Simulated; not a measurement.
## V_Cl in KCl (Fm-3m), charge +1

Aim: the structure, spin and electronic states of V_Cl in KCl (Fm-3m) with charge +1. The model is a cell of 54 host atoms with 1 Cl taken out.

Method: plane-wave PAW DFT, PBEsol; relaxation and single points of a defect supercell at fixed charge in a uniform background.

## Step 1: The structure

The cell holds 53 atoms: 27 K and 26 Cl. Cell: a = 13.243 Å, b = 13.243 Å, c = 13.243 Å, α = 60.0°, β = 60.0°, γ = 60.0°. It derives from KCl (space group Fm-3m). Nearest the centre at fractional (0.500, 0.500, 0.500): K46 at 3.12 Å, K50 at 3.12 Å, K34 at 3.12 Å, K28 at 3.12 Å, K44 at 3.12 Å, K32 at 3.12 Å, Cl16 at 4.41 Å, Cl10 at 4.41 Å. The cell carries charge +1.

Coordinates:

```xyz
53
Lattice="0.0000 9.3644 9.3644 9.3644 0.0000 9.3644 9.3644 9.3644 0.0000" Properties=species:S:1:pos:R:3 pbc="T T T"
K     0.0000    0.0000    0.0000
Cl    3.1215    3.1215    3.1215
K     3.1215    3.1215    0.0000
Cl    6.2430    6.2430    3.1215
K     6.2430    6.2430    0.0000
Cl    9.3644    9.3644    3.1215
K     3.1215    0.0000    3.1215
Cl    6.2430    3.1215    6.2430
K     6.2430    3.1215    3.1215
Cl    9.3644    6.2430    6.2430
K     9.3644    6.2430    3.1215
Cl   12.4859    9.3644    6.2430
K     6.2430    0.0000    6.2430
Cl    9.3644    3.1215    9.3644
K     9.3644    3.1215    6.2430
Cl   12.4859    6.2430    9.3644
K    12.4859    6.2430    6.2430
Cl   15.6074    9.3644    9.3644
K     0.0000    3.1215    3.1215
Cl    3.1215    6.2430    6.2430
K     3.1215    6.2430    3.1215
Cl    6.2430    9.3644    6.2430
K     6.2430    9.3644    3.1215
Cl    9.3644   12.4859    6.2430
K     3.1215    3.1215    6.2430
Cl    6.2430    6.2430    9.3644
K     6.2430    6.2430    6.2430
K     9.3644    9.3644    6.2430
Cl   12.4859   12.4859    9.3644
K     6.2430    3.1215    9.3644
Cl    9.3644    6.2430   12.4859
K     9.3644    6.2430    9.3644
Cl   12.4859    9.3644   12.4859
K    12.4859    9.3644    9.3644
Cl   15.6074   12.4859   12.4859
K     0.0000    6.2430    6.2430
Cl    3.1215    9.3644    9.3644
K     3.1215    9.3644    6.2430
Cl    6.2430   12.4859    9.3644
K     6.2430   12.4859    6.2430
Cl    9.3644   15.6074    9.3644
K     3.1215    6.2430    9.3644
Cl    6.2430    9.3644   12.4859
K     6.2430    9.3644    9.3644
Cl    9.3644   12.4859   12.4859
K     9.3644   12.4859    9.3644
Cl   12.4859   15.6074   12.4859
K     6.2430    6.2430   12.4859
Cl    9.3644    9.3644   15.6074
K     9.3644    9.3644   12.4859
Cl   12.4859   12.4859   15.6074
K    12.4859   12.4859   12.4859
Cl   15.6074   15.6074   15.6074
```

Screening for the image-charge correction: ε∞ = 2.38, ε0 = 5.25, from a response run on this crystal (DFPT, PBEsol) at that run's own cell.

The cell's shortest repeat is 13.2 Å.

## Step 2: Relaxing the atoms, PBEsol

Each atom starts 0.05 Å or so off its site in a random direction: a symmetric start keeps its symmetry, and would miss off-centre moves and Jahn–Teller distortions. Forces are taken at one point at (¼, ¼, ¼). The cell holds 1 electron fewer than the neutral one, with a uniform background that keeps it neutral on the whole.

Input file qp1.relax/input.yaml:

```yaml
crystal:
  lattice:
    - [0.0, 3.12148172, 3.12148172]
    - [3.12148172, 0.0, 3.12148172]
    - [3.12148172, 3.12148172, 0.0]
  atoms:
    - { symbol: K, position: [0.0, 0.0, 0.0] }
    - { symbol: Cl, position: [0.5, 0.5, 0.5] }
  supercell: [3, 3, 3]
  defects: [{ vacancy: 27 }]
total_charge: 1
basis:
  ecutwfc: 420
  xc_grid: 2
hamiltonian:
  xc: pbesol
kpoints:
  mp_grid: { grid: [1, 1, 1], shift: [0.25, 0.25, 0.25] }
scf:
  occupations: { method: fixed }
  max_iter: 60
output:
  forces: true
  charged_corrections: { epsilon: 2.38, static_epsilon: 5.25 }
relax:
  f_tol: 0.02
  max_steps: 80
  random_displacement: { amplitude: 0.05, seed: 5288 }
checkpoint:
  write: "../qp1.relax.run"
  compress: false
  write_wavefunctions: true
  write_every: 100000
```

Launch:

```bash
dft run input.yaml --threads 4 --pin off --max-ram 14131MiB --backend cpu --events-out ev --progress --plain --runs-dir out
```

Numbers of over 12 decimals in the logs are rounded to 6 here.

Output:

```text
[... repeated set-up lines and file paths are left out, and long positions are rounded to six places ...]
Engine: dft, aarch64-unknown-linux-gnu
Pseudopotentials: kind: paw
Pseudopotential: K, paw, valence charge 9, recommended cutoff 420 eV (normal), K.paw
Pseudopotential: Cl, paw, valence charge 7, recommended cutoff 420 eV (normal), Cl.paw
Functional definition: PBEsol
  exchange = pbesol_x
  correlation = pbesol_c
Crystal: 53 atoms, lattice volume = 1642.389 Å³
Basis set: ecut = 420 eV, 32143 PW (Γ), exchange–correlation on 180×180×180 points (8 copies of the dense FFT grid, shifted against one another)
Bands: 265, of which v1, the nominal top of the filled ones, is band 212 counted from 1 (211 counted from 0)
Symmetry: 1 space group operations
k-points: 1
Non-local potential: K, projectors of the file, l = 0: 3, l = 1: 2, l = 2: 2
Non-local potential: Cl, projectors of the file, l = 0: 2, l = 1: 2, l = 2: 2
PAW form: soft (Blöchl's): semilocal exchange-correlation on the pseudo side does not see the compensation charge
PAW frozen core: K, regenerated for the run's functional, and the local potential with it (the file was generated under x = pbe(κ = 0.804, μ = 0.219515), c = pbe(β = 0.066725))
PAW frozen core: Cl, regenerated for the run's functional, and the local potential with it (the file was generated under x = pbe(κ = 0.804, μ = 0.219515), c = pbe(β = 0.066725))
PAW one-centre angular grid: K, 110 points (default); XC on 64 Gauss nodes
PAW one-centre angular grid: Cl, 110 points (default); XC on 64 Gauss nodes
Initial density: superposition of atomic densities (neutral atoms scaled as one to the charged cell's electrons: chi_scale 0, normalization atom), corrected by the library's trained network
Initial wavefunctions: pseudopotential atomic-orbital guess
Functional: x = pbesol(κ = 0.804, μ = 0.123457), c = pbesol(β = 0.046)
SCF iter   1: F=—  HF=-68619.450197 eV  |F-HF|=—  |Δ(HF+E_count)|=         —  Δρ=2.51e-3  dr2=2.12e-1  ethr=1.77e-3  ⟨swp⟩=6.0  Hψ=758  notcnv=0  defer=51
preconditioner: auto → Resta (q_TF=auto, 2.177 Å⁻¹)  ε∞=2.5  [insulator: Δε(μ)=3.702 eV  Ē_g=14.381 eV  n_scr=282 (ndim 8)  ℏωp=17.6 eV  f_vac=0.094  ε∞_Penn≈2.5]
SCF iter   2: F=—  HF=-68619.406295 eV  |F-HF|=—  |Δ(HF+E_count)|=   4.39e-2  Δρ=1.07e-3  dr2=4.53e-2  ethr=5.00e-5  ⟨swp⟩=4.0  Hψ=361  notcnv=0  defer=51
SCF iter   3: F=—  HF=-68619.408408 eV  |F-HF|=—  |Δ(HF+E_count)|=   2.11e-3  Δρ=3.62e-4  dr2=7.79e-3  ethr=1.07e-5  ⟨swp⟩=3.0  Hψ=380  notcnv=0  defer=51
SCF iter   4: F=—  HF=-68619.413395 eV  |F-HF|=—  |Δ(HF+E_count)|=   4.99e-3  Δρ=8.95e-5  dr2=3.25e-4  ethr=1.84e-6  ⟨swp⟩=4.0  Hψ=430  notcnv=0  defer=51
SCF iter   5: F=—  HF=-68619.414335 eV  |F-HF|=—  |Δ(HF+E_count)|=   9.40e-4  Δρ=3.42e-5  dr2=2.70e-5  ethr=7.65e-8  ⟨swp⟩=3.0  Hψ=433  notcnv=0  defer=51
SCF iter   6: F=-68619.414363 eV  HF=-68619.414361 eV  |F-HF|=2.15e-6  |Δ(HF+E_count)|=   2.61e-5  Δρ=7.89e-6  dr2=1.35e-6  ethr=2.36e-9  ⟨swp⟩=4.0  Hψ=809  notcnv=0
SCF 1 converged in 6 iterations: F = -68619.414363 eV  dr2 = 1.35e-6
  greatest PAW one-centre occupation: 0.987 electrons in one spin orbital (limit 2), on the K atom at site 6 (counted from 0), in its partial waves of l = 0
relax step   1: F+E_penalty+E_count = -68619.41436333 eV  Δ(F+E_penalty+E_count) = +0.000e0 eV  max|allowed force component| = 5.712e-1 eV/Å  Δτ_max = 0.0000 Å  (6 SCF iters, dr2 threshold 1.00e-5 eV, accepted)
[... the SCF cycles and remarks between the steps are left out from here to the last step ...]
relax step   2: F+E_penalty+E_count = -68619.98392798 eV  Δ(F+E_penalty+E_count) = -5.696e-1 eV  max|allowed force component| = 1.255e-1 eV/Å  Δτ_max = 0.1971 Å  (5 SCF iters, dr2 threshold 2.04e-5 eV, accepted)
relax step   3: F+E_penalty+E_count = -68620.03453006 eV  Δ(F+E_penalty+E_count) = -5.060e-2 eV  max|allowed force component| = 1.536e-2 eV/Å  Δτ_max = 0.0624 Å  (6 SCF iters, dr2 threshold 9.85e-7 eV, accepted)
iter 1 solved again at ethr=8.49e-11 eV; its pass at ethr=3.10e-3 eV (dr2=3.60e-7 eV) is discarded
SCF iter   1: F=—  HF=-68620.034516 eV  |F-HF|=—  |Δ(HF+E_count)|=         —  Δρ=3.83e-6  dr2=3.60e-7  ethr=8.49e-11  ⟨swp⟩=1.0  Hψ=736  notcnv=0  defer=51
SCF iter   2: F=-68620.034530 eV  HF=-68620.034530 eV  |F-HF|=5.18e-8  |Δ(HF+E_count)|=   1.39e-5  Δρ=1.54e-6  dr2=5.60e-8  ethr=2.36e-11  ⟨swp⟩=2.0  Hψ=858  notcnv=0
SCF 4 converged in 2 iterations: F = -68620.034530 eV  dr2 = 5.60e-8
relax step   4: F+E_penalty+E_count = -68620.03453020 eV  Δ(F+E_penalty+E_count) = -1.350e-7 eV  max|allowed force component| = 1.527e-2 eV/Å  Δτ_max = 0.0000 Å  (2 SCF iters, accepted)
NSCF: frozen V_eff on 1 k-points
the search or the solves at the SCF's close may have found levels that the self-consistency loop had missed (the run counts none). By its estimate they hold under 1e-12 electrons; where the run keeps them, the occupations were computed again with them
the band table was solved once a step of the walk had ended and its energy, with any forces and stress, was formed, with the checks that follow a solve (1282 applications of the Hamiltonian). They found nothing against the state; [...]
SCF converged after 2 iterations
Free energy (F): -68620.034530 eV
Harris-Foulkes:  -68620.034530 eV  (|F-HF|=5.18e-8)
Internal energy: -68620.034530 eV  (E = F + TS)
E sigma→0 (E₀):  -68620.034530 eV
Fermi energy:    0.861416 eV
--- Per-component energies (eV) ---
  E_band       = -3490.348302
  E_kinetic    = 11049.130636
  E_local      = -22730.165965  (includes V_loc(G=0)·N_el)
  E_nonlocal   = 1115.800343
  E_hartree    = 7692.300318
  E_xc         = -6368.130017
  E_vxc        = -7586.228690  (∫ρ·V_xc dr)
  E_paw        = -37255.946267  (= ΣΔE_a)
  E_vpaw       = -723.490273  (= ΣTr[D̂ρ^β])
  E_aug_tail   = 0.002336  (compensation charges beyond the density's cutoff)
  E_ewald      = -22127.978048
  E_core_change = 4.952134  (= ΣΔE_core)
  E_smearing   = -0.000000  (= −TS)
  E_closure    = 0.000000  (closes the sum)
  E_deformation_potential = 10.031105  (in the stress; not in F)
  Σ components = -68620.034530   (vs F -68620.034530, Δ=0.00e0)
--- Forces (eV/Å), atoms counted from 1 ---
  atom   1  K     -0.00654585    -0.00054766     0.00310708
  atom   2  Cl    -0.00562178     0.00289194    -0.00054981
  [... 9 atoms left out ...]
  atom  12  Cl    -0.00283249     0.00012297     0.00197332
  [... 3 atoms left out ...]
  atom  16  Cl    -0.00343627     0.00092448     0.00016277
  [... 11 atoms left out ...]
  atom  28  K      0.00324444     0.00024292     0.00712007
  atom  29  Cl    -0.00219732    -0.00115825     0.00100767
  [... 1 atom left out ...]
  atom  31  Cl     0.00043962     0.00337028     0.00165265
  atom  32  K      0.00340612     0.01527002     0.00563711
  [... 1 atom left out ...]
  atom  34  K     -0.00545665     0.00003477     0.00391476
  [... 9 atoms left out ...]
  atom  44  K      0.00582687     0.00113585    -0.00157232
  [... 1 atom left out ...]
  atom  46  K     -0.00215144    -0.00701439     0.00075426
  [... 3 atoms left out ...]
  atom  50  K      0.00565669     0.00558857    -0.01125389
  [... 3 atoms left out ...]
  max |Σ_I F_I| component: 4.55e-5 eV/Å
--- Charged-cell corrections in eV (Makov–Payne, q = +1.000 e, ε = 5.250) ---
  F (periodic)     = -68620.034530  (uncorrected; the corrections below are reported, never added to it)
  E_corr1          = +0.335720  (monopole, q²α_M/2εL)
  F Makov-Payne    = -68619.698811  (F + E_corr1; no measured alignment; for a localised charge, not one spread in a band: unchecked)
  no potential alignment in this run, which stands beside a crystal: run the host's input off dft write-host-input, and read the two finished runs by dft place-levels (neither reads a slab, a wire or a sheet, whose cell leaves a vacuum)
--- Band table (eV) ---
  k-point 0: bands = ["-26.3339", "-26.3328", "-26.3322", "-26.3292", [... 257 left out ...] "9.2857", "9.3720", "9.4000", "9.4006"]
--- Relaxed structure (4 steps of the walk, 4 accepted, 0 SCFs on fresh bases) ---
  F+E_penalty+E_count = -68620.03453020 eV   max|allowed force component| = 1.527e-2 eV/Å
  atoms:
    - { symbol: K, position: [-0.000364, 0.000871, 7.827137392067278e-5] }
    - { symbol: Cl, position: [0.165930, 0.167297, 0.166344] }
    [... 9 atoms left out ...]
    - { symbol: Cl, position: [0.172165, 0.500337, 0.827911] }
    [... 3 atoms left out ...]
    - { symbol: Cl, position: [0.172113, 0.828339, 0.500081] }
    [... 11 atoms left out ...]
    - { symbol: K, position: [0.321052, 0.321404, 0.678962] }
    - { symbol: Cl, position: [0.499731, 0.500544, 0.827933] }
    [... 1 atom left out ...]
    - { symbol: Cl, position: [0.499531, 0.828527, 0.171956] }
    - { symbol: K, position: [0.320504, 0.679754, 0.320772] }
    [... 1 atom left out ...]
    - { symbol: K, position: [0.320765, 0.679315, 0.679101] }
    [... 9 atoms left out ...]
    - { symbol: K, position: [0.679009, 0.321741, 0.321066] }
    [... 1 atom left out ...]
    - { symbol: K, position: [0.678675, 0.321703, 0.679124] }
    [... 3 atoms left out ...]
    - { symbol: K, position: [0.678775, 0.680067, 0.320055] }
    [... 3 atoms left out ...]
```

The job ended after 75 s (4 threads of Arm Neoverse V1, shared host; peak memory 2.5 GiB).

Step by step:

```
step  energy less that of the first step (eV)  largest force component (eV/Å)
   1                                   0.0000                          0.5712
   2                                  -0.5696                          0.1255
   3                                  -0.6202                          0.0154
   4                                  -0.6202                          0.0153
```

The atoms that moved most (Å, from the sites as typed, ahead of the random displacement, the mean shift of all atoms taken out):

```
atom      dx      dy      dz  length
 K32  -0.001  -0.236  -0.003   0.236
 K50  -0.005  -0.009   0.234   0.234
 K28  -0.002   0.002  -0.232   0.232
 K46   0.002   0.231  -0.001   0.231
 K44  -0.229   0.002   0.002   0.229
 K34   0.229   0.000  -0.004   0.229
Cl45  -0.001  -0.062  -0.054   0.083
Cl33  -0.056  -0.003  -0.056   0.079
```

The largest force component ends at 0.0153 eV/Å, within the tolerance of 0.02 eV/Å. The energy fell by 0.62 eV, counted from the randomly displaced start.

The atoms nearest to the centre after the run:

```
atom  distance (Å)
 K44         3.345
 K28         3.348
 K46         3.351
 K34         3.356
 K32         3.359
 K50         3.360
Cl22         4.333
Cl26         4.334
Cl10         4.334
Cl45         4.334
Cl39         4.337
Cl24         4.340
Cl12         4.342
Cl33         4.343
Cl43         4.343
Cl29         4.345
```

(Continued in part 2 of 2.)

[Logs are printed without paths, hosts, clocks, repeated set-up lines and the standing remarks that a program may print on its own settings, such as how far it seeks lower states.]

[Hosts, paths, dates, database ids (printed as entryN), source tags and the programs' standing remarks are cut or masked in the printed files.]

[A defect's name tells the site on which it was built; relaxed atoms can leave that site.]

[For some hosts the program warned that the k-mesh of the response run may be too coarse for force constants and the static dielectric constant; such warnings are not shown here.]
